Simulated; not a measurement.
# Bands by layer and vacuum level of the (100) face of hcp Ti (12-atom slab), part 2 of 2

Aim: the bands that angle-resolved photoemission would see on the (100) face of hcp Ti (12-atom slab), and the vacuum level.

DFT, PBEsol, plane-wave PAW, default files, scalar-relativistic.

So far, work function, upper face (eV): step 3 (relaxation) 4.02.

## 4. Layer-resolved bands, DOS and potential (continued)

A(k,E), total over k along the path and E. Zero: Fermi level.

Ten even steps from '_' (0.0 eV⁻¹) to '@' (23.5 eV⁻¹), each cell a mean:
```
@@%%%%**++======++====++++++**##**++++++****==------++==--------==++++**@@
..::::====----==------------::::==++====++++##**####++++==------==::::::..
________..------------------::::::::::::--++##**++==----::------::..______
--======--::::------::::..::::::::==++++******##%%**%%@@@@%%##**==--==----
==============--::..__....__..----::....____....::--::..::::::--++**++++==
::::--==++**++==----::......::..________________......::..______..--==::::
####%%##**++====------------::..____________::::::::::::::------------**##
++==::..____....::::::::::::::::::::....::--::::::::::::::====++==----==++
::::..____..____..__..::::::::....::--------::..::::--++++======--------::
____..____________..________..::::::::::....::....--::____________________
______..________________________..........__::::::________________________
________..__________________....__::::..::::::..__________________________
__________..__..____________________........______________________________
__________________________________________________________________________
______________..__________..______________________________________________
__________________________________________________________________________
__________________..______..______________________________________________
________________________..________________________________________________
__________________________________________________________________________
__________________________________________________________________________
__________________________________________________________________________
__________________________________________________________________________
```
Columns: k along the path (Å⁻¹) from 0 to 3.47 (not evenly spaced); rows upwards: E (eV) from -7.7 to 0.667.

A(k,E), top over k along the path and E. Zero: Fermi level.

Ten even steps from '_' (0.00 eV⁻¹) to '@' (5.63 eV⁻¹), each cell a mean:
```
@@@@@@**++======****==++++++**%%%%++++======--------**============++==++@@
::::--++++====**==--------------==**********##**@@@@****==----====--==--::
________::++++==============--::::::::::--++%%**++====--::--------::______
==++====--::::--==--::....::--::::++****##**++####++##%%@@####**==++**++==
******++**++==--..............--==::....____....--==--....::::--++++==****
::::--====++++==----::......::..______________..--..::::..______::----::::
******##++======------------::..____________--::....::::--======----==****
==--::..____..__..::::::::::::::----::::--==....::::::::--==++++==----====
......____..____..__........::::..::----::::::..::::--====----------::::..
____....____..____....______..::::::::::..::::::::::..____________________
______..__..__..________________....::::....::::..________________________
________..__..______..______....__..::::::::..____________________________
__________..__..________________..__......________________________________
____________..____..__________..__________________________________________
______________..______......____..________________________________________
__________________..__________..__________________________________________
______________________......______________________________________________
__________________________________________________________________________
__________________________________________________________________________
__________________________________________________________________________
__________________________________________________________________________
__________________________________________________________________________
```
Columns: k along the path (Å⁻¹) from 0 to 3.47 (not evenly spaced); rows upwards: E (eV) from -7.7 to 0.667.

A(k,E), middle over k along the path and E. Zero: Fermi level.

Values in eV⁻¹, 12 rows by 16 columns, each cell a mean:
```
4.5 4.1 3.3 3.2 3.3 3.4 3.5 4.3 4.6 5.4 4.0 3.7 3.1 3.0 3.7 4.6
1.1 1.1 1.6 2.5 2.6 2.3 2.4 2.8 3.6 5.3 6.6 5.2 4.6 3.9 1.3 0.9
2.9 3.4 3.6 2.8 1.2 0.8 2.1 2.0 1.7 0.9 1.3 2.7 2.9 3.2 4.5 3.3
5.5 5.4 4.4 3.1 2.8 2.6 1.6 0.2 0.1 0.4 1.6 1.4 1.6 1.7 3.2 4.9
2.7 0.9 0.6 1.0 1.6 1.9 1.7 2.3 2.6 2.7 1.9 3.1 4.3 4.3 3.2 3.3
0.3 0.9 0.5 0.5 0.4 0.4 0.9 1.5 1.3 1.3 2.1 1.0 0.2 0.2 0.2 0.1
0.0 0.6 0.6 0.4 0.5 0.5 0.6 1.1 1.7 1.8 0.4 0.1 0.0 0.0 0.0 0.0
0.0 0.0 0.7 0.4 0.5 0.5 0.5 0.7 0.5 0.1 0.0 0.0 0.0 0.0 0.0 0.0
0.0 0.0 0.1 0.8 0.3 0.3 0.7 0.3 0.0 0.0 0.0 0.0 0.0 0.0 0.0 0.0
0.0 0.0 0.0 0.1 0.7 0.8 0.4 0.0 0.0 0.0 0.0 0.0 0.0 0.0 0.0 0.0
0.0 0.0 0.0 0.0 0.0 0.0 0.0 0.0 0.0 0.0 0.0 0.0 0.0 0.0 0.0 0.0
0.0 0.0 0.0 0.0 0.0 0.0 0.0 0.0 0.0 0.0 0.0 0.0 0.0 0.0 0.0 0.0
```
Columns: k along the path (Å⁻¹) from 0 to 3.47 (not evenly spaced); rows upwards: E (eV) from -7.7 to 0.667.

Peaks of A(k,E) at the labelled points: for each region the eleven nearest the zero at most, each over 6 % of that point's highest, and the highest may be left out; weight and spread sum the levels within three half widths or 0.3 eV, so near peaks share levels. Peaks of the spectral function, the first 40 of 114 rows:

```csv
point,weight on,E (eV),A (1/eV),weight near the peak,rms spread of levels (eV)
X,total,-2.36,26.7,6,0.102
X,total,-2.08,10.36,10,0.214
X,total,-1.92,23.03,9,0.137
X,total,-1.64,16.11,8,0.159
X,total,-1.42,8.719,4,0.16
X,total,-1.26,8.301,4,0.189
X,total,-0.96,21.9,8,0.124
X,total,-0.72,23.75,8,0.124
X,total,0.38,21.98,10,0.112
X,total,0.58,31.43,13,0.141
X,top,-2.34,4.659,1.14,0.102
X,top,-2.08,2.365,2.448,0.202
X,top,-1.92,6.962,2,0.123
X,top,-1.64,2.58,1.627,0.171
X,top,-1.42,2.016,0.822,0.16
X,top,-1.26,2.382,1.033,0.184
X,top,-0.94,7.97,2.559,0.114
X,top,-0.74,7.251,2.559,0.114
X,top,0.38,7.332,2.529,0.108
X,top,0.56,6.837,3.389,0.147
X,middle,-1.84,6.132,3.371,0.154
X,middle,-1.74,6.181,2.888,0.113
X,middle,-1.64,8.801,3.248,0.155
X,middle,-1.42,4.036,2.022,0.149
X,middle,-1.28,2.858,1.156,0.176
X,middle,-0.98,4.972,2.474,0.201
X,middle,-0.7,8.166,2.14,0.133
X,middle,0.3,6.111,2.696,0.122
X,middle,0.4,4.893,4.025,0.139
X,middle,0.58,12.43,4.296,0.144
X,middle,0.68,8.381,3.461,0.091
Γ,total,-1.78,14.98,5,0.119
Γ,total,-1.64,10.57,5,0.119
Γ,total,-1.12,6.847,1,0
Γ,total,-0.54,13.43,5,0.122
Γ,total,-0.3,14.74,5,0.122
Γ,total,0.04,8.74,4,0.176
Γ,total,0.18,12.85,4,0.153
Γ,total,0.54,18.14,8,0.126
Γ,total,0.62,14.2,10,0.147
```

* holds the states left over by the projection beside any projected weight of its own. DOS against E, zero at the Fermi level; read off at these points; values in states/eV/cell:

```csv
E (eV),total,Ti 3d,Ti 4s,Ti 4p*
-7.88,0,0,0,0
-7.58,0,0,0,0
-7.17,0,0,0,0
-6.88,0,0,0,0
-6.58,0,0,0,0
-6.17,0.0423,0,0.0420,2.7e-4
-5.88,0.501,6.3e-4,0.496,0.00460
-5.58,0.664,0.00385,0.650,0.0101
-5.17,0.637,0.00865,0.616,0.0129
-4.88,1.54,0.0371,1.46,0.0364
-4.58,1.55,0.0643,1.44,0.0413
-4.17,1.64,0.118,1.48,0.0479
-3.88,2.69,0.294,2.31,0.0811
-3.58,2.79,0.446,2.26,0.0851
-3.27,3.00,0.695,2.21,0.0904
-2.88,5.75,2.35,3.25,0.148
-2.58,9.99,6.10,3.69,0.203
-2.27,11.1,7.70,3.12,0.259
-1.88,16.0,13.3,2.31,0.456
-1.77,16.8,14.2,2.06,0.501
-1.57,14.2,12.4,1.32,0.488
-1.27,13.9,12.3,0.978,0.610
-0.88,20.8,18.3,1.39,1.11
-0.68,22.8,20.2,1.26,1.35
-0.57,21.0,18.6,1.06,1.26
-0.28,12.0,10.6,0.710,0.703
0.03,19.4,17.3,1.01,1.12
0.12,21.8,19.6,1.09,1.17
0.42,25.4,22.7,1.24,1.43
```

This run's widths, added to any smearing of the DOS itself: Gaussian 0.45 eV, Lorentzian 0.1 eV plus 0.08 an eV of depth. Intensity against binding energy, zero at the Fermi level; values in % of the maximum within 13 eV:

```csv
binding energy (eV),21.2 eV,60 eV,1486.7 eV,5414.7 eV
-1.25,1.25,1.24,1.52,1.39
-1.00,1.66,1.66,1.96,1.70
-0.75,2.41,2.42,2.73,2.21
-0.50,4.60,4.71,4.92,3.48
-0.25,15.0,15.8,15.1,8.96
0.00,43.0,45.2,42.3,23.5
0.25,71.6,73.7,70.4,38.7
0.50,91.6,92.3,90.5,49.9
0.75,99.6,99.4,99.6,57.0
1.00,89.8,88.2,91.7,55.6
1.25,76.4,73.4,80.4,53.0
1.50,70.6,67.1,78.2,58.9
1.75,68.1,64.7,81.6,72.3
2.00,59.5,56.5,80.3,85.8
2.25,47.0,44.2,74.6,95.6
2.50,35.2,32.7,67.3,99.8
2.75,24.1,22.3,57.5,96.8
3.00,15.2,14.1,47.4,88.9
3.25,9.37,8.80,38.7,78.3
3.50,6.11,5.79,32.8,69.8
3.75,4.30,4.10,28.9,63.7
4.00,3.11,2.98,25.2,56.6
4.25,2.30,2.21,21.8,50.0
4.50,1.75,1.69,19.3,44.6
4.75,1.37,1.32,16.8,39.2
5.00,1.08,1.04,14.2,33.3
5.25,0.864,0.836,11.8,27.8
5.50,0.703,0.679,9.54,22.5
5.75,0.574,0.553,7.12,16.7
6.00,0.472,0.453,4.87,11.3
6.25,0.394,0.378,3.13,7.08
6.50,0.337,0.324,2.05,4.47
6.75,0.296,0.284,1.46,3.08
7.00,0.263,0.252,1.13,2.31
7.25,0.237,0.227,0.917,1.83
7.50,0.215,0.206,0.770,1.51
7.75,0.196,0.188,0.661,1.27
```

Maxima picked by a test of local sharpness, so broad peaks and shoulders can be missing; peaks within 0.45 eV of a curve's cut are left out. Valence peaks, by row:

```csv
photon energy (eV),binding energy (eV),height (% of the maximum within 13 eV),main shell,its share (%)
21.2,0.75,100,Ti 3d,99.64
60,0.7,100,Ti 3d,99.65
1487,1.85,82.02,Ti 3d,66.1
1487,0.75,100,Ti 3d,81.9
5415,2.5,100,Ti 4s,93.25
5415,0.8,57.56,Ti 4s,65.43
```

The planar mean, electrostatic potential oscillates, so the rows of the table below give means over windows of 2.45 Å about each position, cut where the curve ends. Its maxima inside the range that stand out by 2 % of the span (Å: eV): 8.9: -3.81, 11.4: -3.29, 13.8: -2.54, 16.3: -3.29, 18.7: -3.81. Its minima: 7.6: -11.2, 10.1: -10.6, 12.5: -10.5, 15.1: -10.5, 17.6: -10.6, 20.0: -11.2.

From the Fermi level. Planar mean, electrostatic potential against z; means over each step:

z (Å), planar mean, electrostatic potential (eV) and a bar from the least value:
```
     1.23        4.0 ##############################
     3.68        4.0 ##############################
     6.12       -0.2 ###################
     8.58       -7.4 
    11.03       -6.9 #
    13.47       -6.5 ##
    15.93       -6.8 #
    18.38       -7.2 
    20.83       -4.1 #########
    23.28        3.9 ##############################
    25.73        4.0 ##############################
```

Shapes are the site's partial DOS without matrix elements, which overweights lines from ligand s bands. Intensity, Ti L-alpha against emission energy less the core level's binding energy, zero at the Fermi level; read off at these points:

```csv
emission energy less the core level's binding energy (eV),"intensity, Ti L-alpha (% of the unpolarised maximum)"
-7.88,0.294
-7.58,0.325
-7.38,0.349
-7.08,0.391
-6.88,0.424
-6.58,0.482
-6.38,0.528
-6.08,0.613
-5.88,0.684
-5.58,0.824
-5.38,0.946
-5.08,1.20
-4.88,1.42
-4.58,1.89
-4.38,2.32
-4.08,3.26
-3.88,4.19
-3.58,6.20
-3.38,8.37
-3.08,14.1
-2.88,20.4
-2.58,33.3
-2.38,42.3
-2.08,57.1
-1.88,66.5
-1.57,71.9
-1.38,73.9
-1.07,86.0
-0.88,96.6
-0.78,99.6
-0.57,95.7
-0.38,81.1
-0.07,54.0
0.03,40.6
0.12,27.3
0.42,8.27
0.62,5.18
0.93,3.22
1.12,2.53
1.43,1.86
```

Sums over each group's atoms; left-over states aren't shared out by site. Site centres, by row:

```csv
group,element,shell,occupied states,centre of occupied part (eV),centre up to the window's top (eV)
layer 1,Ti,4s,0.9459,-2.355,-2.181
layer 1,Ti,3d,2.922,-1.024,-0.6607
layer 2,Ti,4s,0.8868,-2.809,-2.546
layer 2,Ti,3d,2.95,-1.164,-0.8439
layer 3,Ti,4s,0.8637,-3.14,-2.987
layer 3,Ti,3d,2.972,-1.394,-1.092
middle,Ti,4s,3.496,-3.08,-2.979
middle,Ti,3d,11.84,-1.308,-0.9869
other layers,Ti,4s,4.43,-2.901,-2.74
other layers,Ti,3d,14.77,-1.267,-0.9337
```

The spectra weight each projected shell by its atomic cross section (Dirac–Hartree–Slater) and angular factor, for linear light with the analyser at 54.7° from the polarisation. Broadening, on top of any smearing of the DOS itself: a Gaussian of 0.45 eV and a Lorentzian of 0.1 eV plus 0.08 times the binding energy (full widths), Fermi edge at 20 K. Each atom is damped by exp[−depth/(λ cos θ)], θ = 30° from the normal, λ from the universal curve. Curves are cut 10 eV under the photon energy, above any shell that the free atom's threshold puts out of reach, or at the lower edge of the window: 7.9 eV at 21.2 eV, 7.9 eV at 60 eV, 7.9 eV at 1486.7 eV and 7.9 eV at 5414.7 eV. A star in tables and legends marks shells that hold the states left over by the projection (3.2 % of the filled ones), a stand-in for orbitals that the files don't project on. Dipole terms alone, which is rough above 3 keV; no background, satellites or final-state effects.

How the area divides among the shells (%):

```csv
shell,21.2 eV,60 eV,1486.7 eV,5414.7 eV
Ti 4s,0.9,1.1,41.8,88.3
Ti 4p*,0.1,0.1,1.8,1.4
Ti 3d,98.9,98.9,56.4,10.3
```

Regions along c: top from 17.6 to 24.3 Å, middle from 11.0 to 16.6 Å.

States with weight above 0.08 nearest the zero at X of the zone, within the window kept, -6.0 to 0.7 eV (levels that the program groups as degenerate share a row):

```csv
E (eV),"weight, total","weight, top","weight, middle"
0.29,1.00,0.08,0.81
0.37,1.00,0.48,0.01
0.37,1.00,0.48,0.02
0.41,1.00,0.09,0.42
0.52,1.00,0.35,0.11
0.56,1.00,0.44,0.04
0.56,1.00,0.05,0.60
0.58,1.00,0.08,0.68
0.60,1.00,0.08,0.52
0.64,1.00,0.40,0.08
```

States with weight above 0.08 nearest the zero at Γ of the zone, within the window kept, -6.0 to 0.7 eV (levels that the program groups as degenerate share a row):

```csv
E (eV),"weight, total","weight, top","weight, middle"
-0.53,1.00,0.13,0.64
-0.33,1.00,0.33,0.21
-0.30,1.00,0.38,0.11
-0.24,1.00,0.31,0.33
0.04,1.00,0.35,0.19
0.17,1.00,0.32,0.26
0.21,1.00,0.12,0.57
0.46,1.00,0.22,0.37
0.54,1.00,0.35,0.09
0.54,1.00,0.26,0.25
```

States with weight above 0.08 nearest the zero at Y of the zone, within the window kept, -6.0 to 0.7 eV (levels that the program groups as degenerate share a row):

```csv
E (eV),"weight, total","weight, top","weight, middle"
-0.79,2.00,0.20,1.18
-0.74,2.00,0.95,0.06
-0.66,2.00,0.51,0.53
-0.43,2.00,0.45,0.86
-0.11,2.00,0.28,1.27
0.11,2.00,0.67,0.20
0.20,2.00,0.80,0.27
0.43,2.00,0.51,0.81
0.63,2.00,0.22,1.36
0.63,2.00,0.45,0.76
```

States with weight above 0.08 nearest the zero at S of the zone, within the window kept, -6.0 to 0.7 eV (levels that the program groups as degenerate share a row):

```csv
E (eV),"weight, total","weight, top","weight, middle"
-0.83,2.00,0.59,0.51
-0.79,2.00,0.23,1.15
-0.73,2.00,0.61,0.39
-0.62,2.00,0.40,0.68
-0.61,2.00,0.40,1.06
-0.33,2.00,0.48,0.71
-0.05,2.00,0.45,0.92
0.20,2.00,0.61,0.60
0.50,2.00,0.43,0.82
0.62,2.00,0.61,0.59
```

The largest force component on a free atom is 0.027 eV/Å, so the atoms are at rest for these settings too. At the Fermi level the DOS is 18.67 states/eV a cell, and on the broadened curves Ti 3d holds 89 % of the total there.

## 5. Results

```json
{
  "work function": "4.03 eV",
  "states held at the top": "0.37 eV at X (48 % on each face); 0.37 eV at X (48 % on each face); 0.56 eV at X (44 % on each face); -0.73 eV at X (48 % on each face)",
  "Ti 3d centre of the filled part above −10 eV, from the plotted curve, middle": "-1.27 eV",
  "Ti 3d centre of the filled part above −10 eV, from the plotted curve, layer 1": "-0.96 eV",
  "Ti 3d centre of the filled part above −10 eV, from the plotted curve, layer 3": "-1.35 eV"
}
```

The Fermi level of the (100) face of hcp Ti (12-atom slab) lies 4.03 eV below the vacuum. 9 levels of weight over 0.3 between −3.0 and 0.7 eV at the labelled points keep to the outer layers (over 36 % in the top region, under 6 % in the middle), as surface states do; of these the nearest to the zero is at 0.37 eV (X), an empty state that only inverse or two-photon photoemission would see. In the main run, from 1486.7 eV towards hard X-rays the Ti 4s share grows by 47 points, as its cross section falls more slowly with photon energy than those of the shells it gains on. The slab's own atoms span 13.0 Å, so bulk bands appear as a few quantum-well levels, and states of the two faces can mix.

Measured cost of the runs behind these results (PBEsol, Ti, cutoff 420 eV), all on 4 threads of Arm Neoverse V2, shared host:

| run | atoms | k-mesh | wall time |
| --- | --- | --- | --- |
| SCF | 2 | 12×12×6 | 1.2 s |
| relaxation of atoms | 12 | 10×6×1 | 53 s |
| SCF, states at listed k-points, fields at the nuclei and DOS | 12 | 12×8×1 | 40 s |

[Logs are printed without paths, hosts, clocks, repeated set-up lines and the standing remarks that a program may print on its own settings, such as how far it seeks lower states.]

[Hosts, paths, dates, database ids (printed as entryN), source tags and the programs' standing remarks are cut or masked in the printed files.]

[Maps of the electrostatic potential energy from the program leave out the sawtooth potential of an applied field or a dipole correction, so their vacuum need not be flat; work functions include it.]
